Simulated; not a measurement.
**Preparing KTaO3 (Pm-3m) as a host crystal**

Aim: the runs on the perfect crystal KTaO3 (Pm-3m) that a defect calculation needs first.

Program: an electronic-structure code. Level of theory: plane-wave PAW DFT, PBE; relaxation of the host's cell and atoms, in the first sound run; inputs show where later runs differ. Results are calculated unless marked as measured.

**1. Set-up**

The structure is cubic, space group Pm-3m (No. 221). The conventional cell has a = 3.995 Å, b = 3.995 Å, c = 3.995 Å, α = 90.00°, β = 90.00°, γ = 90.00°. Nearest to K lie 12 O at 2.82 Å. Nearest to Ta lie 6 O at 2.00 Å. Nearest to O lie 2 Ta at 2.00 Å and 4 K at 2.82 Å. Farther neighbours and most contacts between anions are not listed.

**2. Host cell relaxation**

Cell and atoms are relaxed together, until forces and stress fall under their thresholds.

Input file cell/input.yaml:

```yaml
crystal:
  lattice:
    - [3.9948814, 0.0, 0.0]
    - [0.0, 3.9948814, 0.0]
    - [0.0, 0.0, 3.9948814]
  atoms:
    - { symbol: K, position: [0.5, 0.5, 0.5] }
    - { symbol: Ta, position: [0.0, 0.0, 0.0] }
    - { symbol: O, position: [0.0, 0.5, 0.0] }
    - { symbol: O, position: [0.0, 0.0, 0.5] }
    - { symbol: O, position: [0.5, 0.0, 0.0] }
basis:
  ecutwfc: 420
  xc_grid: 2
hamiltonian:
  xc: pbe
kpoints:
  mp_grid: { grid: [7, 7, 7] }
scf:
  occupations: { method: fixed }
  max_iter: 100
relax:
  f_tol: 0.005
  max_steps: 60
  cell: {}
output:
  forces: true
  stress: true
checkpoint:
  write: "../cell.run"
  compress: false
  write_wavefunctions: false
  write_every: 100000
```

The run is started by

```bash
dft run input.yaml --threads 4 --pin off --max-ram 6594MiB --backend cpu --events-out ev --progress --plain --runs-dir out
```

Numbers of over 12 decimals in the logs are rounded to 6 here.

What it wrote:

```text
[... repeated set-up lines and file paths are left out, and long positions are rounded to six places ...]
Engine: dft, aarch64-unknown-linux-gnu
Pseudopotentials: kind: paw
Pseudopotential: K, paw, valence charge 9, recommended cutoff 420 eV (normal), K.paw
Pseudopotential: Ta, paw, valence charge 13, recommended cutoff 420 eV (normal), Ta.paw
Pseudopotential: O, paw, valence charge 6, recommended cutoff 420 eV (normal), O.paw
Functional definition: PBE
  parameter kappa = 0.804
  parameter beta = 0.066725
  exchange = pbe_x(kappa = kappa, mu = beta*pi^2/3)
  correlation = pbe_c(beta = beta)
Crystal: 5 atoms, lattice volume = 63.755 Å³
Basis set: ecut = 420 eV, 1237 PW (Γ), exchange–correlation on 54×54×54 points (8 copies of the dense FFT grid, shifted against one another)
Bands: 25, of which v1, the nominal top of the filled ones, is band 20 counted from 1 (19 counted from 0)
Symmetry: 48 space group operations
Space group: Pm-3m (ITA 221), of the structure as read, at distance tolerance 4.0e-5 Å
k-points: 20 of 343
Non-local potential: K, projectors of the file, l = 0: 3, l = 1: 2, l = 2: 2
Non-local potential: Ta, projectors of the file, l = 0: 3, l = 1: 2, l = 2: 2, l = 3: 1
Non-local potential: O, projectors of the file, l = 0: 2, l = 1: 2, l = 2: 1
PAW form: soft (Blöchl's): semilocal exchange-correlation on the pseudo side does not see the compensation charge
PAW one-centre angular grid: K, 110 points (default); XC on 64 Gauss nodes
PAW one-centre angular grid: Ta, 590 points (default); XC on 64 Gauss nodes
PAW one-centre angular grid: O, 110 points (default); XC on 64 Gauss nodes
Initial density: superposition of atomic densities (neutral atoms: chi_scale 0, normalization atom), corrected by the library's trained network
Initial wavefunctions: pseudopotential atomic-orbital guess
Functional: x = pbe(κ = 0.804, μ = 0.219515), c = pbe(β = 0.066725)
SCF iter   1: F=—  HF=-13178.210859 eV  |F-HF|=—  |Δ(HF+E_count)|=         —  Δρ=9.92e-4  dr2=2.06e-4  ethr=1.77e-3  ⟨swp⟩=4.5  Hψ=2113  notcnv=0  defer=50
preconditioner: auto → Resta (q_TF=auto, 2.524 Å⁻¹)  ε∞=4.7  [insulator: Δε(μ)=2.260 eV  Ē_g=13.203 eV  n_scr=18 (ndim 8)  ℏωp=25.5 eV  f_vac=0.012  ε∞_Penn≈4.7]
SCF iter   2: F=—  HF=-13178.211322 eV  |F-HF|=—  |Δ(HF+E_count)|=   4.63e-4  Δρ=5.11e-4  dr2=4.21e-5  ethr=5.15e-7  ⟨swp⟩=2.1  Hψ=1109  notcnv=0  defer=53
SCF iter   3: F=—  HF=-13178.210384 eV  |F-HF|=—  |Δ(HF+E_count)|=   9.38e-4  Δρ=2.60e-4  dr2=1.12e-5  ethr=1.05e-7  ⟨swp⟩=2.0  Hψ=778  notcnv=0  defer=44
SCF iter   4: F=—  HF=-13178.210433 eV  |F-HF|=—  |Δ(HF+E_count)|=   4.96e-5  Δρ=2.61e-5  dr2=2.94e-7  ethr=2.80e-8  ⟨swp⟩=2.0  Hψ=843  notcnv=0  defer=51
iter 5 did not close the SCF: its close was put off for the readings that it lacked (scf_convergence_deferred on its scf_iter line)
SCF iter   5: F=-13178.210434 eV  HF=-13178.210434 eV  |F-HF|=4.60e-10  |Δ(HF+E_count)|=   4.21e-7  Δρ=6.71e-6  dr2=3.92e-8  ethr=7.36e-10  ⟨swp⟩=2.7  Hψ=820  notcnv=0  defer=52
SCF iter   6: F=-13178.210434 eV  HF=-13178.210434 eV  |F-HF|=2.91e-11  |Δ(HF+E_count)|=   9.69e-9  Δρ=1.64e-6  dr2=1.47e-9  ethr=9.80e-11  ⟨swp⟩=2.1  Hψ=1691  notcnv=0
SCF 1 converged in 6 iterations: F = -13178.210434 eV  dr2 = 1.47e-9
  greatest PAW one-centre occupation: 0.999 electrons in one spin orbital (limit 2), on the Ta atom at site 1 (counted from 0), in its partial waves of l = 0
relax step   1: F+E_penalty+E_count = -13178.21043371 eV  Δ(F+E_penalty+E_count) = +0.000e0 eV  max|allowed force component| = 1.016e-28 eV/Å  Δτ_max = 0.0000 Å  P = +4.370 GPa  Ω = 63.755 Å³  (6 SCF iters, dr2 threshold 1.00e-7 eV, accepted)
[... the SCF cycles and remarks between the steps are left out from here to the last step ...]
relax step   2: F+E_penalty+E_count = -13178.22197709 eV  Δ(F+E_penalty+E_count) = -1.154e-2 eV  max|allowed force component| = 1.762e-30 eV/Å  Δτ_max = 0.0000 Å  P = -0.987 GPa  Ω = 65.461 Å³  energy of the carried Pulay correction = -5.832e-3 eV  (5 SCF iters, dr2 threshold 5.00e-7 eV, accepted)
relax step   3: F+E_penalty+E_count = -13178.22409014 eV  Δ(F+E_penalty+E_count) = -2.113e-3 eV  max|allowed force component| = 8.204e-29 eV/Å  Δτ_max = 0.0000 Å  P = -0.033 GPa  Ω = 65.139 Å³  energy of the carried Pulay correction = -4.746e-3 eV  (4 SCF iters, dr2 threshold 5.00e-7 eV, accepted)
relax step   4: F+E_penalty+E_count = -13178.22961395 eV  Δ(F+E_penalty+E_count) = -5.524e-3 eV  max|allowed force component| = 1.604e-29 eV/Å  Δτ_max = 0.0000 Å  P = +0.113 GPa  Ω = 65.139 Å³  stress off target by 1.13e-1 GPa  SCF on the basis re-selected at this cell (its energy is not comparable with the rows above)  (6 SCF iters)
relax step   5: F+E_penalty+E_count = -13178.22949938 eV  Δ(F+E_penalty+E_count) = +1.146e-4 eV  max|allowed force component| = 3.655e-30 eV/Å  Δτ_max = 0.0000 Å  P = +0.002 GPa  Ω = 65.177 Å³  energy of the carried Pulay correction = -1.282e-4 eV  (4 SCF iters, dr2 threshold 3.22e-8 eV, accepted)
iter 1 solved again at ethr=2.63e-9 eV; its pass at ethr=3.10e-3 eV (dr2=1.05e-6 eV) is discarded
SCF iter   1: F=—  HF=-13178.230545 eV  |F-HF|=—  |Δ(HF+E_count)|=         —  Δρ=2.52e-5  dr2=1.68e-7  ethr=2.63e-9  ⟨swp⟩=4.0  Hψ=3727  notcnv=0  defer=55
SCF iter   2: F=—  HF=-13178.229499 eV  |F-HF|=—  |Δ(HF+E_count)|=   1.05e-3  Δρ=1.63e-5  dr2=1.35e-7  ethr=4.21e-10  ⟨swp⟩=3.0  Hψ=1070  notcnv=0  defer=55
SCF iter   3: F=—  HF=-13178.229499 eV  |F-HF|=—  |Δ(HF+E_count)|=   1.85e-8  Δρ=7.77e-6  dr2=2.19e-8  ethr=3.37e-10  ⟨swp⟩=2.3  Hψ=611  notcnv=0  defer=55
SCF iter   4: F=—  HF=-13178.229499 eV  |F-HF|=—  |Δ(HF+E_count)|=  7.53e-10  Δρ=4.19e-6  dr2=4.42e-9  ethr=5.47e-11  ⟨swp⟩=1.9  Hψ=507  notcnv=0  defer=55
SCF iter   5: F=—  HF=-13178.229499 eV  |F-HF|=—  |Δ(HF+E_count)|=   2.48e-9  Δρ=8.03e-7  dr2=2.59e-10  ethr=1.10e-11  ⟨swp⟩=2.3  Hψ=796  notcnv=0  defer=55
SCF iter   6: F=-13178.229499 eV  HF=-13178.229499 eV  |F-HF|=3.64e-12  |Δ(HF+E_count)|=  1.82e-12  Δρ=3.14e-7  dr2=3.12e-11  ethr=1.00e-12  ⟨swp⟩=3.4  Hψ=1780  notcnv=0
SCF 6 converged in 6 iterations: F = -13178.229499 eV  dr2 = 3.12e-11
relax step   6: F+E_penalty+E_count = -13178.22949938 eV  Δ(F+E_penalty+E_count) = -9.222e-10 eV  max|allowed force component| = 2.551e-30 eV/Å  Δτ_max = 0.0000 Å  P = +0.003 GPa  Ω = 65.177 Å³  stress off target by 2.97e-3 GPa  SCF on the basis re-selected at this cell (its energy is not comparable with the rows above)  (6 SCF iters)
basis re-selected at this cell: Δ(F+E_penalty+E_count) = -9.222e-10 eV, ΔP = +0.001 GPa vs the last step (what re-selecting the basis moved, of the pressure what is left beyond the Pulay correction that the steps carried, after the strain that the cell walked [...]
SCF converged after 6 iterations
Free energy (F): -13178.229499 eV
Harris-Foulkes:  -13178.229499 eV  (|F-HF|=3.64e-12)
Internal energy: -13178.229499 eV  (E = F + TS)
E sigma→0 (E₀):  -13178.229499 eV
Fermi energy:    8.366075 eV
--- Per-component energies (eV) ---
  E_band       = -266.626826
  E_kinetic    = 1143.462561
  E_local      = -2256.033377  (includes V_loc(G=0)·N_el)
  E_nonlocal   = 170.020138
  E_hartree    = 788.261170
  E_xc         = -575.381361
  E_vxc        = -651.892194  (∫ρ·V_xc dr)
  E_paw        = -9652.523370  (= ΣΔE_a)
  E_vpaw       = -248.713692  (= ΣTr[D̂ρ^β])
  E_aug_tail   = 0.007418  (compensation charges beyond the density's cutoff)
  E_ewald      = -2796.042677
  E_smearing   = -0.000000  (= −TS)
  E_closure    = 0.000000  (closes the sum)
  Σ components = -13178.229499   (vs F -13178.229499, Δ=0.00e0)
--- Forces (eV/Å), atoms counted from 1 ---
  atom   1  K      0.00000000     0.00000000     0.00000000
  atom   2  Ta     0.00000000    -0.00000000    -0.00000000
  atom   3  O      0.00000000     0.00000000     0.00000000
  atom   4  O      0.00000000    -0.00000000     0.00000000
  atom   5  O     -0.00000000     0.00000000     0.00000000
  max |Σ_I F_I| component: 5.00e-30 eV/Å
--- Stress (GPa, compression-positive) ---
        0.002971       0.000000      -0.000000
        0.000000       0.002971       0.000000
       -0.000000       0.000000       0.002971
  P = ⅓ Tr σ = 0.0030 GPa (0.030 kbar)
--- Relaxed structure (4 steps of the walk, 4 accepted, 2 SCFs on fresh bases) ---
  F+E_penalty+E_count = -13178.22949938 eV   max|allowed force component| = 2.551e-30 eV/Å   (the final SCF, on the basis selected at the relaxed cell)
  cell:  # Å, volume = 65.1774 Å³
    - [4.024381, 0, 0]
    - [0, 4.024381, 0.0]
    - [0, 0.0, 4.024381]
  atoms:
    - { symbol: K, position: [0.5, 0.5, 0.5] }
    - { symbol: Ta, position: [0, 0, 0] }
    - { symbol: O, position: [0, 0.5, 0] }
    - { symbol: O, position: [0, 0, 0.5] }
    - { symbol: O, position: [0.5, 0, 0] }
```

Run time: 2.5 s. Hardware: 4 threads of Arm Neoverse V2, shared host; peak memory 0.35 GiB; 8.6 s of CPU time.

Step by step:

```tsv
step	energy less that of the first step (eV)	largest force component (eV/Å)	pressure (GPa)	volume (Å³)
1	0.0000	0.0000	4.37	63.75
2	-0.0115	0.0000	-0.99	65.46
3	-0.0137	0.0000	-0.03	65.14
4	-0.0192	0.0000	0.11	65.14
5	-0.0191	0.0000	0.00	65.18
6*	-0.0191	0.0000	0.00	65.18
```

Relaxation steps marked * repeat the geometry before them on a plane-wave basis chosen anew for their cell, so energy and pressure can jump there. The log counts 2 steps on a newly chosen plane-wave basis, not all of them marked here; energy and pressure can jump at such steps.

The run keeps the 48 symmetry operations that it works with, so distortions that break them were not tested.

```tsv
conventional cell, symmetrised	before	after	change
a (Å)	3.995	4.024	+0.7 %
b (Å)	3.995	4.024	+0.7 %
c (Å)	3.995	4.024	+0.7 %
volume (Å³/atom)	12.75	13.04	+2.2 %
```

The relaxed structure:

```xyz
5
Lattice="4.0244 0.0000 0.0000 0.0000 4.0244 0.0000 0.0000 0.0000 4.0244" Properties=species:S:1:pos:R:3 pbc="T T T"
K     2.0122    2.0122    2.0122
Ta    0.0000    0.0000    0.0000
O     0.0000    2.0122    0.0000
O     0.0000    0.0000    2.0122
O     2.0122    0.0000    0.0000
```

Numbers from this step:

```yaml
pressure: 0.002971 GPa
```

The relaxation ends with a pressure of 0.00 GPa.

**3. Dielectric tensors of the host**

This step: plane-wave PAW DFPT, PBE; dielectric tensors, Born charges and zone-centre modes of the host.

Input file eps/input.yaml:

```yaml
crystal:
  lattice:
    - [4.0243805902, 0.0, 0.0]
    - [0.0, 4.0243805902, 0.0]
    - [0.0, 0.0, 4.0243805902]
  atoms:
    - { symbol: K, position: [0.5, 0.5, 0.5] }
    - { symbol: Ta, position: [0.0, 0.0, 0.0] }
    - { symbol: O, position: [0.0, 0.5, 0.0] }
    - { symbol: O, position: [0.0, 0.0, 0.5] }
    - { symbol: O, position: [0.5, 0.0, 0.0] }
basis:
  ecutwfc: 420
hamiltonian:
  xc: pbe
kpoints:
  mp_grid: { grid: [6, 6, 6] }
scf:
  occupations: { method: fixed }
  max_iter: 100
phonons:
  method: dfpt
  dielectric: true
  rigid_motions: translations
```

What it wrote:

```text
[...]
Crystal: 5 atoms, lattice volume = 65.177 Å³
Basis set: ecut = 420 eV, 1309 PW (Γ), exchange–correlation on 54×54×54 points (8 copies of the dense FFT grid, shifted against one another)
Bands: 25, of which v1, the nominal top of the filled ones, is band 20 counted from 1 (19 counted from 0)
[... 1 set-up line as in the run before ...]
k-points: 80 of 216 (irreducible under 2 space group operations, time reversal used)
[...]
SCF iter   1: F=—  HF=-13178.227931 eV  |F-HF|=—  |Δ(HF+E_count)|=         —  Δρ=9.89e-4  dr2=1.94e-4  ethr=1.77e-3  ⟨swp⟩=4.5  Hψ=8454  notcnv=0  defer=202
[...]
SCF iter   7: F=-13178.228620 eV  HF=-13178.228620 eV  |F-HF|=2.18e-11  |Δ(HF+E_count)|=   1.52e-9  Δρ=2.08e-7  dr2=1.97e-11  ethr=1.00e-12  ⟨swp⟩=10.7  Hψ=13580  notcnv=0
SCF 1 converged in 7 iterations: F = -13178.228620 eV  dr2 = 1.97e-11
[...]
DFPT response loops at Γ: preconditioner auto → none (the input reference at scf.mixing.eps_inf says where Resta's filter doesn't serve); β = 0.50; Broyden in place of MSR1
── the response to a field inside a basis, on 8×8×8 k-points: an SCF that follows is theirs, and a resumed run solves both again ──
Bands: 21, of which v1, the nominal top of the filled ones, is band 20 counted from 1 (19 counted from 0)
k-points: 20 of 512
[...]
Eigensolver: Dense (20 Hₖ)
SCF iter   1: F=—  HF=-13178.228349 eV  |F-HF|=—  |Δ(HF+E_count)|=         —  Δρ=4.50e-4  dr2=2.16e-5  ethr=1.00e-1
[...]
SCF iter   4: F=-13178.228358 eV  HF=-13178.228358 eV  |F-HF|=1.59e-8  |Δ(HF+E_count)|=   1.28e-7  Δρ=8.92e-6  dr2=4.73e-8  ethr=2.89e-9
SCF 1 converged in 4 iterations: F = -13178.228358 eV  dr2 = 4.73e-8
[...]
SCF converged after 7 iterations
Free energy (F): -13178.228620 eV
[...]
Internal energy: -13178.228620 eV  (E = F + TS)
E sigma→0 (E₀):  -13178.228620 eV
Fermi energy:    8.421366 eV
[...]
--- Band table (eV; the first three rows and the last of 80) ---
[...]
[... further k-points left out ...]
--- Phonons (Γ-DFPT): 4 representative perturbations + reference, on 80 of 216 k-points (Σ response iterations 12) ---
  k mesh reduced under 2 symmetry operations, with k and −k counted as one. Each operation leaves every solved perturbation unchanged. A smaller set is not considered because the run solves the response to a homogeneous field
  ASR residual: 1.714e-3 → 0.000e0 eV/Å²; symmetrization residual: 3.788e-6 eV/Å²
  ASR residual per site (eV/Å²): 1.42e-6 1.71e-3 1.40e-3 1.40e-3 1.40e-3
  Γ frequencies (cm⁻¹): -88.32 -88.32 -88.32 0.00 0.00 0.00 177.66 177.66 177.66 262.58 262.58 262.58 503.01 503.01 503.01
  ε∞ (high-frequency dielectric tensor):
        5.407806     0.000000    -0.000000
        0.000000     5.407806     0.000000
       -0.000000     0.000000     5.407806
  softest optical mode at Γ: -88.32 cm⁻¹; the repairs (sum rule, projections) moved no ω² at Γ by more than (4.98 cm⁻¹)²
  Born effective charges Z* (e; rows j = field, columns β = displacement):
    site 0:
         1.14846   -0.00000    0.00000
        -0.00000    1.14846    0.00000
         0.00000   -0.00000    1.14846
    site 1:
         8.73242   -0.00000    0.00000
        -0.00000    8.73242    0.00000
         0.00000   -0.00000    8.73242
    site 2:
        -1.65689    0.00000    0.00000
         0.00000   -6.56709    0.00000
         0.00000   -0.00000   -1.65689
    site 3:
        -1.65689    0.00000    0.00000
        -0.00000   -1.65689    0.00000
         0.00000   -0.00000   -6.56709
    site 4:
        -6.56709   -0.00000    0.00000
        -0.00000   -1.65689    0.00000
         0.00000    0.00000   -1.65689
  Z* charge neutrality: 4.270e-3 e pre-enforcement
  solved inside a basis spanned on kpoints, on 8×8×8 k-points, its susceptibility summed on 10×10×10: ε∞ is read to err by 1.7e-2, Z* by 4.0e-2 e (field_mesh: kpoints solves on kpoints); Z* is corrected for what the basis lacks
  optical modes at Γ without the LO–TO term, one row a degenerate level:
      ω (cm⁻¹)  modes    IR ((D/Å)²/amu)
        -88.32      3           170.5589
        177.66      3            13.3456
        262.58      3             0.0000
        503.01      3            57.9182
  optical modes at Γ + LO–TO along q̂ = [1.0000, 0.0000, 0.0000]:
      ω (cm⁻¹)  modes    IR ((D/Å)²/amu)
        -88.32      2           113.7059
        167.96      1             0.0620
        177.66      2             8.8971
        262.58      3             0.0000
        400.18      1             6.0381
        503.01      2            38.6121
        759.08      1            74.5074
  optical modes at Γ + LO–TO along q̂ = [0.0000, 1.0000, 0.0000]:
      ω (cm⁻¹)  modes    IR ((D/Å)²/amu)
        -88.32      2           113.7059
        167.96      1             0.0620
        177.66      2             8.8971
        262.58      3             0.0000
        400.18      1             6.0381
        503.01      2            38.6121
        759.08      1            74.5074
  optical modes at Γ + LO–TO along q̂ = [0.0000, 0.0000, 1.0000]:
      ω (cm⁻¹)  modes    IR ((D/Å)²/amu)
        -88.32      2           113.7059
        167.96      1             0.0620
        177.66      2             8.8971
        262.58      3             0.0000
        400.18      1             6.0381
        503.01      2            38.6121
        759.08      1            74.5074
```

The job ended after 26 s (4 threads; peak memory 0.79 GiB; 96 s of CPU time).

In the SCF lines HF is the Harris–Foulkes energy and dr2 the Hartree energy of the density residual, in eV; the loop may stop once dr2 is under the threshold and the program's other checks hold. Hψ counts applications of the Hamiltonian.

**4. What came out**

* primitive cell vectors, lengths: 4.024, 4.024, 4.024 Å

**Reading.** The cell grew by 2.2 % in volume. An imaginary zone-centre mode shows that the symmetric cell is unstable. The k-mesh can miss the band edges, so this gap is an upper bound at this level. All at zero temperature.

[Logs are printed without paths, hosts, clocks, repeated set-up lines and the standing remarks that a program may print on its own settings, such as how far it seeks lower states.]

[Hosts, paths, dates, database ids (printed as entryN), source tags and the programs' standing remarks are cut or masked in the printed files.]

[Runs of the host that timed out are not shown.]

[For some hosts the program warned that the k-mesh of the response run may be too coarse for force constants and the static dielectric constant; such warnings are not always shown.]
